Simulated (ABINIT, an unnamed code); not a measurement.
# Excitons of KBr (Fm-3m): kernels and approximations, part 4 of 4

Wanted: excitons and ε₂ of KBr (Fm-3m), with cost.

ABINIT 10.8.3 and the unnamed code; LDA and many-body steps on it, plane waves. Known limits of the many-body steps: not at the basis limit; no spin-orbit coupling; bindings not settled in the k mesh.

So far. Step 13 (Empty states on the mesh, 6×6×6 mesh, 22 bands): On this mesh the gap is 4.093 eV.

## 15. First band above the last

Level of this step: Bethe-Salpeter equation on LDA with a scissors shift, plane waves, norm-conserving pseudopotentials (ABINIT).

Input file run.abi:

```
acell 3*1.0 Angstrom
rprim 
  0.000000000000 3.300000000000 3.300000000000
  3.300000000000 -0.000000000000 3.300000000000
  3.300000000000 3.300000000000 0.000000000000
ntypat 2
znucl 19 35
natom 2
typat 1 2
xred 
  0.000000000000 0.000000000000 0.000000000000
  0.500000000000 0.500000000000 0.500000000000
pp_dirpath "pseudos"
pseudos "K.upf, Br.upf"
ecut 32
ngkpt 4 4 4
nshiftk 1
shiftk 0 0 0
kptopt 1
chksymbreak 0
istwfk *1
occopt 1
irdwfk 1
optdriver 99
bs_calctype 1
mbpt_sciss 2.686 eV
bs_loband 11
nband 10
bs_exchange_term 1
bs_coulomb_term 11
bs_coupling 0
bs_algorithm 1
bs_freq_mesh 0 10 0.1 eV
zcut 0.15 eV
ecuteps 4
ecutwfn 16
inclvkb 2
irdscr 1
indata_prefix "in"
outdata_prefix "out"
tmpdata_prefix "tmp"
```

Launch:

```bash
> OMP_NUM_THREADS=1 mpirun -n 4 abinit run.abi > log
```

Numbers of over 12 decimals in the logs are rounded to 6 here.

The log of the run:

```text
.Version 10.8.3 of ABINIT. v10.8.2 released Aug 2026.

 Symmetries : space group Fm -3 m (#225); Bravais cF (face-center cubic)
================================================================================
 Values of the parameters that define the memory need of the present run
     intxc =       0    ionmov =       0      iscf =       7    lmnmax =       6
     lnmax =       6     mgfft =      32  mpssoang =       3    mqgrid =    3001
     natom =       2  nloc_mem =       1    nspden =       1   nspinor =       1
    nsppol =       1      nsym =      48    n1xccc =    2501    ntypat =       2
    occopt =       1   xclevel =       1
-    mband =          10        mffmem =           1         mkmem =           2
       mpw =        1524          nfft =       32768          nkpt =           8
================================================================================
  Rough estimation (10% accuracy) of disk space for files :
================================================================================

--------------------------------------------------------------------------------
------------- Echo of variables that govern the present computation ------------
--------------------------------------------------------------------------------
 -outvars: echo values of preprocessed input variables --------
            acell      1.8897261259E+00  1.8897261259E+00  1.8897261259E+00 Bohr

     bs_algorithm           1
     bs_freq_mesh      0.00000000E+00  3.67493222E-01  3.67493222E-03 Hartree
        bs_loband          11
      chksymbreak           0
             ecut      1.60000000E+01 Hartree
          ecuteps      4.00000000E+00 Hartree
          ecutwfn      1.60000000E+01 Hartree
-          fftalg         312
           irdscr           1
[...]
Together with 48 symmetry operations and time-reversal symmetry
 yields    64 points in the full Brillouin Zone.

 vcoul_init : cutoff-mode = AUXILIARY_FUNCTION
 q-points for optical limit:   1
     1)      0.000010    0.000020    0.000030
 setmesh: FFT mesh size selected  =    24x   24x   24
          total number of points  =        13824

 ==== Fundamental parameters for the solution of the Bethe-Salpeter equation: ====
 Algorithm: Direct diagonalization.
 Dimension of the v, W matrices,  npweps  = 169
 Cutoff for the wavefunctions,    npwwfn  = 1459
 Number of k-points in the IBZ,   nkibz   = 8
 Highest empty band included,     nband   = 10
 === Spin UP ===
 Number of resonant transitions          0
 Lowest occupied state                   11
 Highest occupied state                  8
 Lowest unoccupied state                 9
 Highest unoccupied state                10
 Minimum frequency [eV]           Emin    =   0.00
 Maximum frequency [eV]           Emax    =  10.00
 Frequency step [eV]              dE      =   0.10
 Lorentzian broadening [eV]       eta     =   0.15
 RPA L0 with KS energies and KS wavefunctions
 Scissors operator energy [eV] =          2.69
 Local fields effects (v term) included
 Excitonic effects (W term) included
 Full W_GG' included
 W is read from an external SCR file
 Resonant-only calculation (Hermitian case)

 Calculating epsilon_Macro(q-->0,w), along the following directions:
 q = (  1.146047  0.000000  0.000000) [r.l.u.]
 q = (  0.000000  1.146047  0.000000) [r.l.u.]
 q = (  0.000000  0.000000  1.146047) [r.l.u.]
 q = (  0.000000  0.992506  0.992506) [r.l.u.]
 q = (  0.992506  0.000000  0.992506) [r.l.u.]
 q = (  0.992506  0.992506  0.000000) [r.l.u.]
 Number of electrons calculated from density =   15.9975; Expected =   16.0000
 average of density, n =  0.032983
 r_s =    1.9344
 omega_plasma =   17.5185 [eV]

. Writing resonant excitonic Hamiltonian on file out_BSR; file size=   0.00 [Gb].

--- !ERROR
message: |
    Wrong number of transitions: my_hsize= 0

--- !ERROR
message: |
    Wrong number of transitions: my_hsize= 0

--- from the log ---
Wrong number of transitions: my_hsize= 0
```

The run stopped with an error.

The program's words: Wrong number of transitions: my_hsize= 0

The fault put into this input: a window without a filled band.

## 16. The runs together

```
                                   run   mesh  transitions  broadening (eV)  direct gap (eV)  lowest state (eV)  binding (eV)  mesh cell's term (eV)  tallest peak (eV)  height
                              excitons  4×4×4         1152             0.15            6.718              5.665         1.053                  0.984               6.70    5.51
            triplet (no exchange term)  4×4×4          384             0.15            6.718              5.631         1.087                  0.984                  -       -
                   beyond Tamm-Dancoff  4×4×4          384             0.15            6.718              5.670         1.048                  0.984               6.80    5.17
RPA with local fields (no direct term)  4×4×4         1152             0.15            6.718                  -             -                      -               9.40    3.51
                       model screening  4×4×4         1152             0.15            6.718                  -             -                  0.937               6.90    6.07
                shifted k mesh (4×4×4)  4×4×4         1152             0.15            6.854                  -             -                  0.937              10.40    4.80
        denser, shifted k mesh (6×6×6)  6×6×6         3888             0.15            6.779                  -             -                  0.624               7.70    5.18
```

## 17. Outcome

```yaml
excitons: lowest state 5.665 eV (not settled in the k mesh)
triplet_no_exchange_term: lowest state 5.631 eV (not settled in the k mesh)
beyond_tamm_dancoff: lowest state 5.670 eV (not settled in the k mesh)
rpa_with_local_fields_no_direct_term: tallest peak 9.4 eV
model_screening: tallest peak 6.9 eV
shifted_k_mesh_4x4x4: tallest peak 10.4 eV
denser_shifted_k_mesh_6x6x6: tallest peak 7.7 eV
```

In words: On the 4×4×4 mesh the lowest exciton lies at 5.665 eV, 1.053 eV below the direct gap; one cell of the mesh carries a screened Coulomb term of 0.98 eV, so this binding is not shown settled. Triplet (no exchange term), against «excitons (4×4×4)»: the lowest state moves by −0.035 eV (keys changed: nband, bs_exchange_term and bs_freq_mesh). Triplets are dark. Beyond Tamm-Dancoff, against «excitons (4×4×4)»: the lowest state stays within 0.01 eV (keys changed: nband, bs_coupling and bs_freq_mesh). RPA with local fields (no direct term), against «excitons (4×4×4)»: the tallest peak goes from 6.70 eV to 9.40 eV (keys changed: bs_coulomb_term, bs_algorithm, bs_haydock_niter and bs_haydock_tol). Model screening, against «excitons (4×4×4)»: the tallest peak goes from 6.70 eV to 6.90 eV (keys changed: bs_coulomb_term, bs_algorithm, irdscr, mdf_epsinf, irdden, bs_haydock_niter and bs_haydock_tol). Shifted k mesh (4×4×4), against «model screening (4×4×4)»: the tallest peak goes from 6.90 eV to 10.40 eV (keys changed: shiftk, kptopt and ecuteps). Denser, shifted k mesh (6×6×6), against «shifted k mesh (4×4×4)»: the tallest peak goes from 10.40 eV to 7.70 eV (keys changed: ngkpt). For «beyond Tamm-Dancoff» the program prints the energy to 0.01 eV alone, so further digits and smaller shifts mean nothing. A rigid shift treats all transitions alike. In the G0W0 table the openings from the upper filled bands to the empty bands at the same k run from +2.69 to +3.36 eV (median +3.36), where the shift is +2.69 eV, so peaks stand off by such differences. Lines within a few meV of each other can be one level split by numerical noise, or distinct levels. Screening is static and electronic alone, and only transitions inside the band window count. The many-body steps are scalar-relativistic: spin-orbit coupling is not in them.

[Paths, hosts, dates, memory and timing lines, banners, echoed tables and standing remarks are left out of the program output.]

[Logs are printed without paths, hosts, clocks, repeated set-up lines and the standing remarks that a program may print on its own settings, such as how far it seeks lower states.]

[Runs of the session that timed out or met a known fault of the program may be left out.]

[Hosts, paths, dates, database ids (printed as entryN), source tags and the programs' standing remarks are cut or masked in the printed files.]

[G0W0 gaps are taken among the corrected bands and points alone; a level outside them can change the order at an edge.]

[Where the unnamed code stands beside ABINIT at settings called matched, ABINIT's density can come from a denser mesh and the files from another edition; pairs whose starting gaps differed by over 0.03 eV were left out, so agreement reads better than it is.]
